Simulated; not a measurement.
# Where Cl_O-B_Sn puts its levels in the gap of SnO2 (P4_2/mnm)

Charge states of Cl_O-B_Sn in SnO2 (P4_2/mnm), set against the band edges. Model: a cell of 72 host atoms with 1 O and 1 Sn taken out and 1 Cl and 1 B put in.

Method: place-levels on r2SCAN runs: charge-transition levels and formation energies with image-charge correction and potential alignment at the atomic sites; PAW set soft_1.

**Measured values to reproduce.**

For SnO2, rutile (undoped SnO2, value from earlier experiment), “Tunable Transparent Conductors Based on SnO2: Theoretical and Experimental Studies of Codoping” (2024, pmc:11656248) quotes earlier work: band gap (band gap of undoped SnO2, quoted experimental value) about 3.6 eV [Literature value quoted in passing in the theory part as a benchmark; sample form …].

This is a report of a sequence of runs, with most program output left out.

### 1. The starting structure

The cell holds 72 atoms: 23 Sn, 47 O, 1 B and 1 Cl. Cell: a = 9.516 Å, b = 9.516 Å, c = 9.602 Å, α = 90.0°, β = 90.0°, γ = 90.0°. It derives from SnO2 (space group P4_2/mnm). Nearest the centre at fractional (0.326, 0.674, 0.500): B25 at 1.03 Å, Cl28 at 1.03 Å, O30 at 2.31 Å, O29 at 2.31 Å, O35 at 2.31 Å, O36 at 2.31 Å, Sn62 at 2.83 Å, Sn68 at 2.83 Å.

Known beforehand: the electronic dielectric constant, (4.60, 4.60, 4.91), and the static one, (13.48, 13.48, 10.42), from a response run on this crystal (DFPT, PBEsol) at that run's own cell.

The cell's shortest repeat is 9.5 Å.

### 2. Charge states

Levels follow from differences of total energies between charge states, each relaxed by itself.

Each atom starts 0.05 Å or so off its site in a random direction: a symmetric start keeps its symmetry, and would miss off-centre moves and Jahn–Teller distortions. Forces are taken at one point at (¼, ¼, ¼). The cell holds 1 electron more than the neutral one, with a uniform background that keeps it neutral on the whole. The electron count is odd, so at least one spin is unpaired; this run locks the moment at 1 μB.

The sampling was tested on the host first: at the k-points planned (1x1x1 shifted 0.25 0.25 0.25) its energy lies 0.000 eV an atom from the dense-mesh value, under the bound of 0.02 eV set for this test; that bounds the host's error, not the defect's.

One state's input; the others differ in charge, spin, start and seed, and in occupations where the table says so.

qm1_M1.relax/input.yaml

```yaml
crystal:
  lattice:
    - [9.51550307, 0.0, 0.0]
    - [0.0, 9.51550307, 0.0]
    - [0.0, 0.0, 9.60204439]
  atoms:
    - { symbol: Sn, position: [0.25, 0.25, 0.16666667] }
    - { symbol: Sn, position: [0.0, 0.0, 0.0] }
[... 6 atom lines left out ...]
    - { symbol: O, position: [0.09702862, 0.40297138, 0.5] }
[... 2 atom lines left out ...]
    - { symbol: O, position: [0.34702862, 0.34702862, 0.33333333] }
[... 5 atom lines left out ...]
    - { symbol: O, position: [0.34702862, 0.34702862, 0.66666667] }
    - { symbol: Sn, position: [0.25, 0.75, 0.16666667] }
[... 2 atom lines left out ...]
    - { symbol: O, position: [0.40297138, 0.59702862, 0.16666667] }
[... 2 atom lines left out ...]
    - { symbol: B, position: [0.25, 0.75, 0.5] }
[... 1 atom line left out ...]
    - { symbol: O, position: [0.09702862, 0.90297138, 0.5] }
    - { symbol: Cl, position: [0.40297138, 0.59702862, 0.5] }
    - { symbol: O, position: [0.15297138, 0.65297138, 0.33333333] }
    - { symbol: O, position: [0.34702862, 0.84702862, 0.33333333] }
    - { symbol: Sn, position: [0.25, 0.75, 0.83333333] }
[... 2 atom lines left out ...]
    - { symbol: O, position: [0.40297138, 0.59702862, 0.83333333] }
    - { symbol: O, position: [0.15297138, 0.65297138, 0.66666667] }
    - { symbol: O, position: [0.34702862, 0.84702862, 0.66666667] }
[... 8 atom lines left out ...]
    - { symbol: O, position: [0.59702862, 0.40297138, 0.5] }
[... 16 atom lines left out ...]
    - { symbol: Sn, position: [0.5, 0.5, 0.33333333] }
    - { symbol: O, position: [0.59702862, 0.90297138, 0.5] }
[... 1 atom line left out ...]
    - { symbol: O, position: [0.65297138, 0.65297138, 0.33333333] }
[... 2 atom lines left out ...]
    - { symbol: Sn, position: [0.5, 0.5, 0.66666667] }
[... 2 atom lines left out ...]
    - { symbol: O, position: [0.65297138, 0.65297138, 0.66666667] }
    - { symbol: O, position: [0.84702862, 0.84702862, 0.66666667] }
  host:
    repeats: [2, 2, 3]
    atoms:
      - { symbol: Sn, position: [0.5, 0.5, 0.5] }
      - { symbol: Sn, position: [0.0, 0.0, 0.0] }
      - { symbol: O, position: [0.19405723, 0.80594277, 0.5] }
      - { symbol: O, position: [0.80594277, 0.19405723, 0.5] }
      - { symbol: O, position: [0.30594277, 0.30594277, 0.0] }
      - { symbol: O, position: [0.69405723, 0.69405723, 0.0] }
total_charge: -1
basis:
  ecutwfc: 500
  xc_grid: 2
hamiltonian:
  xc: r2scan
  pseudopotentials: { kind: paw, paw: { folder: soft_1 } }
kpoints:
  mp_grid: { grid: [1, 1, 1], shift: [0.25, 0.25, 0.25] }
magnetization:
  spin_polarized: true
  initial_magnetization: 1
  spin_locking: { lock_magnetization: hard }
scf:
  occupations: { method: fixed }
  max_iter: 80
output:
  forces: true
  charged_corrections:
    epsilon: [4.6, 4.6, 4.91]
    static_epsilon: [13.48, 13.48, 10.42]
    defect_position: [0.326486, 0.673514, 0.5]
relax:
  f_tol: 0.02
  max_steps: 80
  random_displacement: { amplitude: 0.05, seed: 9149 }
checkpoint:
  write: "../qm1_M1.relax.run"
  compress: false
  write_wavefunctions: true
  write_every: 100000
```

Command:

```
> dft run input.yaml --threads 4 --pin off --max-ram 15073MiB --backend cpu --events-out ev --progress --plain --runs-dir out
```

Defect states can disperse in a cell of this size, so the energy is taken again at a 2×2×2 shifted mesh, on the relaxed structure.

The run of this state that the levels use, under r2SCAN:

qm1_M1.point/input.yaml

```yaml
crystal:
  checkpoint: "../qm1_M1.relax.run"
  host: checkpoint
total_charge: -1
basis:
  ecutwfc: 500
  xc_grid: 2
hamiltonian:
  xc: r2scan
  pseudopotentials: { kind: paw, paw: { folder: soft_1 } }
kpoints:
  mp_grid: { grid: [2, 2, 2], shift: [0.5, 0.5, 0.5] }
magnetization:
  spin_polarized: true
  initial_magnetization: 1
  spin_locking: { lock_magnetization: hard }
scf:
  occupations: { method: fermi_dirac, width: 0.01 }
  max_iter: 80
output:
  forces: true
  eigenvalues: true
  charged_corrections:
    epsilon: [4.6, 4.6, 4.91]
    static_epsilon: [13.48, 13.48, 10.42]
    defect_position: [0.326486, 0.673514, 0.5]
  eigenstates: { localisation: true }
  populations: true
  efg: {}
  band_densities: [{ bands: [v1, v1] }, { bands: [c1, c1] }]
  write_density: true
  write_potential: true
  volumetric_format: npy
  elf: true
checkpoint:
  read: "../qm1_M1.relax.run"
  write: "../qm1_M1.point.run"
  compress: false
  write_wavefunctions: false
  write_every: 100000
```

Relaxations under r2SCAN at one point at (¼, ¼, ¼); times on 4 threads of Arm Neoverse V2, shared host:

```csv
charge,moment (μB),occupations,outcome,steps,largest displacement against the far atoms (Å),time
−1,1,fixed,converged,14,1.25,14 min
0,0,fixed,converged,12,1.20,5.5 min
+1,1,fixed,converged,17,1.21,21 min
```

Single points under r2SCAN at a 2×2×2 shifted mesh; times on 4 threads of Arm Neoverse V2, shared host:

```csv
charge,moment (μB),occupations,outcome,time
−1,1,fermi-dirac,converged,7.4 min
0,0,fermi-dirac,converged,2.7 min
+1,1,fermi-dirac,converged,7.3 min
```

Distances (Å) from the ideal centre to the nearest atoms after relaxation with r2SCAN:

```csv
charge,moment (μB),1.,2.,3.,4.,5.,6.
−1,1,Cl 0.75,B 2.04,O 2.25,O 2.25,O 2.46,O 2.46
0,0,Cl 0.72,B 2.00,O 2.33,O 2.34,O 2.44,O 2.44
+1,1,Cl 0.70,B 2.01,O 2.32,O 2.32,O 2.44,O 2.50
```

### 3. Placing the levels, r2SCAN

A charged cell interacts with its images and the background, and its potential has another zero than the host's. place-levels removes the first by a point-charge model, screened by the static dielectric constant since the ions have relaxed around the charge, and the second by comparing potentials at atoms far from the defect.

The host is a run of the defect-free crystal in the same cutoffs, grids and k-points, so that basis and sampling errors cancel in part in the differences. The host is run in a cell of 6 atoms on a matching mesh. Its band edges are searched through the zone by a band path, so the gap is smaller than, or equal to, that on the mesh. Chemical potentials are energies per atom of O (O2 molecule), Cl (Cl2 molecule), Sn (alpha-Sn (diamond)) and B (alpha-rhombohedral (B12)), run with the same functional and cutoff.

levels.point.yaml

```yaml
host:
  run: host.point.run
states: [qm1_M1.point.run, q0.point.run, qp1_M1.point.run]
geometry_from:
  qm1_M1.point.run: qm1_M1.relax.run
  q0.point.run: q0.relax.run
  qp1_M1.point.run: qp1_M1.relax.run
  host.point.run: host.relax.run
chemical_potentials:
  O:
    energy: -565.989614
    dataset: <sha256 of the dataset>
  Cl:
    energy: -1083.515636
    dataset: "<sha256 of the dataset>"
  Sn:
    energy: -6038.703821
    dataset: <sha256 of the dataset>
  B:
    energy: -156.554104
    dataset: <sha256 of the dataset>
epsilon: [4.6, 4.6, 4.91]
static_epsilon: [13.48, 13.48, 10.42]
vertical:
  - { from: qm1_M1.point.run, to: qm1_M1.point_neutral.run }
  - { from: qp1_M1.point.run, to: qp1_M1.point_neutral.run }
```

Command:

```
> dft place-levels levels.point.yaml -- --threads 4 --pin off --max-ram 15073MiB
```

Elapsed: 0.31 s, on 4 threads of Arm Neoverse V2, shared host.

Levels between the charges placed, in eV above the valence top:

```csv
,gap (eV),(+1/0),(0/−1)
r2SCAN,1.80,0.37,1.80
```

Corrections by state:

```csv
charge,moment (μB),image terms and alignment (eV),band filling (eV),ε used,"over the lowest of its charge, as the program ranks them, band filling apart (eV)"
+1,1.0,-0.095,-,"principal values (10.42, 13.48, 13.48)",0.000
0,0.0,0.000,-,-,0.000
−1,1.0,0.523,-0.884,"principal values (10.42, 13.48, 13.48)",0.000
```

The charged structures listed were also run neutral, and place-levels reads from each pair, by the potential or the spins, how wide the charge is by which they differ; that can be the carrier of either run.

```csv
charge,rms radius (Å),spread where it is widest against the cell (Å),wide from (Å),reading
+1,0.7,0.69,1.65,narrow
−1,6.2,3.77,1.66,wide
```

The neutral runs of these pairs need not share the spin of the lowest neutral state, and very wide values only mean spread over the cell.

From the program's caveats on the states, each cut to its opening words:

- charge +1 (1 μB): its displacements don't fall off away from the defect: farther atoms stand 0.041 Å off the host's places
- charge +1 (1 μB), −1 (1 μB): flagged: stability check not made
- charge 0: its displacements don't fall off away from the defect: farther atoms stand 0.026 Å off the host's places
- charge −1 (1 μB): how wide its charge is, is not read beside other atoms or cores, and a band state would take no correction
- charge −1 (1 μB): a band-filling correction moves a carrier to the host's band edge, which changes its energy by -0.884 eV
- charge −1 (1 μB): the far atoms show a dipole or second moment of the defect's charge, for which the correction takes or leaves out 0.209 eV: further moments aren't read, and [...]
- charge −1 (1 μB): its displacements don't fall off away from the defect: farther atoms stand 0.034 Å off the host's places

The host's formation energy from the elements is -1.867 eV per atom; it sets how far the chemical potentials can move.

Limit set by the element alone; other compounds of these elements are not counted. Chemical potentials from the elements' reference states: O 0.00 eV, Sn -5.60 eV, Cl 0.00 eV, B 0.00 eV. Formation energies (O-rich), with the Fermi level at the valence top and at the conduction bottom (gap 1.80 eV):

```csv
charge,at valence top (eV),at conduction bottom (eV),correction included (eV)
+1,-2.82,-1.02,-0.09
0,-2.45,-2.45,0.00
−1,-0.65,-2.45,-0.36
```

(Fermi level (eV), lowest formation energy (eV)): (0.00, -2.82), (0.16, -2.65), (0.33, -2.49), (0.49, -2.45), (0.65, -2.45), (0.82, -2.45), (0.98, -2.45), (1.14, -2.45), (1.31, -2.45), (1.47, -2.45), (1.63, -2.45), (1.80, -2.45)

Limit set by the element alone; other compounds of these elements are not counted. Chemical potentials from the elements' reference states: Sn 0.00 eV, O -2.80 eV, Cl 0.00 eV, B 0.00 eV. Formation energies (Sn-rich), with the Fermi level at the valence top and at the conduction bottom (gap 1.80 eV):

```csv
charge,at valence top (eV),at conduction bottom (eV),correction included (eV)
+1,-0.01,1.78,-0.09
0,0.35,0.35,0.00
−1,2.15,0.35,-0.36
```

```tsv
Fermi level (eV)	lowest formation energy (eV)
0.00	-0.01
0.16	0.15
0.33	0.31
0.49	0.35
0.65	0.35
0.82	0.35
0.98	0.35
1.14	0.35
1.31	0.35
1.47	0.35
1.63	0.35
1.80	0.35
```

### 4. Effect of the sampling

The relaxations' own energies give the levels at their sampling, for comparison.

levels.relax_mesh.yaml

```yaml
host:
  run: host.relax.run
states: [qm1_M1.relax.run, q0.relax.run, qp1_M1.relax.run]
chemical_potentials:
  O:
    energy: -565.989614
    dataset: <sha256 of the dataset>
  Cl:
    energy: -1083.515636
    dataset: "<sha256 of the dataset>"
  Sn:
    energy: -6038.703821
    dataset: <sha256 of the dataset>
  B:
    energy: -156.554104
    dataset: <sha256 of the dataset>
```

Command:

```
> dft place-levels levels.relax_mesh.yaml -- --threads 4 --pin off --max-ram 15073MiB
```

It took 0.1 s on 4 threads.

Levels between neighbouring charges, in eV above the valence top:

```csv
,gap (eV),(+1/0),(0/−1)
"one point at (¼, ¼, ¼)",1.80,0.37,1.80
a 2×2×2 shifted mesh,1.80,0.37,1.80
```

Going from one point at (¼, ¼, ¼) to a 2×2×2 shifted mesh moves the levels that carry no band-filling term by up to 0.01 eV and formation energies against the elements by up to 0.00 eV; band-filling terms, which differ between samplings, are in these energies.

### 5. What came out

```json
{
 "gap of the host": "1.80 eV (r2SCAN)",
 "level (plus 1/0)": "0.37 eV above the valence top",
 "level (0/minus 1)": "1.80 eV above the valence top, at the conduction bottom (2.68 eV above the valence top without the band-filling term)",
 "lowest of the charges placed, just above the valence top (0.02 eV)": "+1",
 "lowest of the charges placed, just below the conduction bottom (0.02 eV)": "0",
 "lowest formation energy at mid-gap of the charges run, O-rich": "-2.45 eV",
 "lowest formation energy at mid-gap of the charges run, Sn-rich": "0.35 eV",
 "standing of these levels": "doubtful, see below"
}
```

What this shows: Of the charges placed (−1, 0 and +1), the lowest changes at 0.37 eV (+1/0) above the valence top, in a gap of 1.80 eV. A neutral run at a charged structure lies 0.48 eV below the neutral state placed. Unless it holds a band carrier, charge 0 isn't at its lowest here, and with that energy the steps would read (+1/0) -0.12 eV and (0/−1) 2.28 eV, which can change which charges are lowest. Charges above +1 were not placed, so these runs say nothing of levels that involve them. States placed: +1 at 1 μB; 0 at 0 μB; −1 at 1 μB. Other spin states or structures, where not listed, weren't placed. The program finds carriers beyond a band edge of the host and adds a band-filling term at charge −1 (-0.88 eV); steps to such a charge show no bound level, and a defect level inside a band would be read the same way. Cl and B is taken at its element; compounds, which aren't counted here, bound the chemical potentials and would shift these formation energies. The lowest formation energy (O-rich) is negative across the gap, so the defect would form by itself: these chemical potentials lie beyond what competing compounds allow, or the host is unstable against it. Going from one point at (¼, ¼, ¼) to a 2×2×2 shifted mesh moves the levels that carry no band-filling term by up to 0.01 eV and formation energies against the elements by up to 0.00 eV; band-filling terms, which differ between samplings, are in these energies. Keep in mind: r2SCAN makes the gap too small and tends to spread out bound carriers; where a gas molecule sets a chemical potential or the host's formation energy, its binding is uncorrected; spin–orbit coupling, which can matter with heavy atoms, is left out.

Comparison with the measured values:

| quantity | measured | r2SCAN |
| --- | --- | --- |
| band gap (least gap of the host) (eV) | 3.6 | 1.80 (-1.80 eV) |

Measured values from pmc:11656248 (2024).

How well it matches: The band gap is off by -1.80 eV. Local and semilocal functionals usually give gaps below the measured ones. Spin-orbit coupling, left out here, can change the gap with such heavy elements. Zero-point and thermal motion shift the measured gap.

[Logs are printed without paths, hosts, clocks, repeated set-up lines and the standing remarks that a program may print on its own settings, such as how far it seeks lower states.]

[Hosts, paths, dates, database ids (printed as entryN), source tags and the programs' standing remarks are cut or masked in the printed files.]

[Where a table of states has a column of steps, it counts the stored structures, which are thinned; the runs took as many ionic steps or more.]

[A defect's name tells the site on which it was built; relaxed atoms can leave that site.]

[For some hosts the program warned that the k-mesh of the response run may be too coarse for force constants and the static dielectric constant; such warnings are not shown here.]
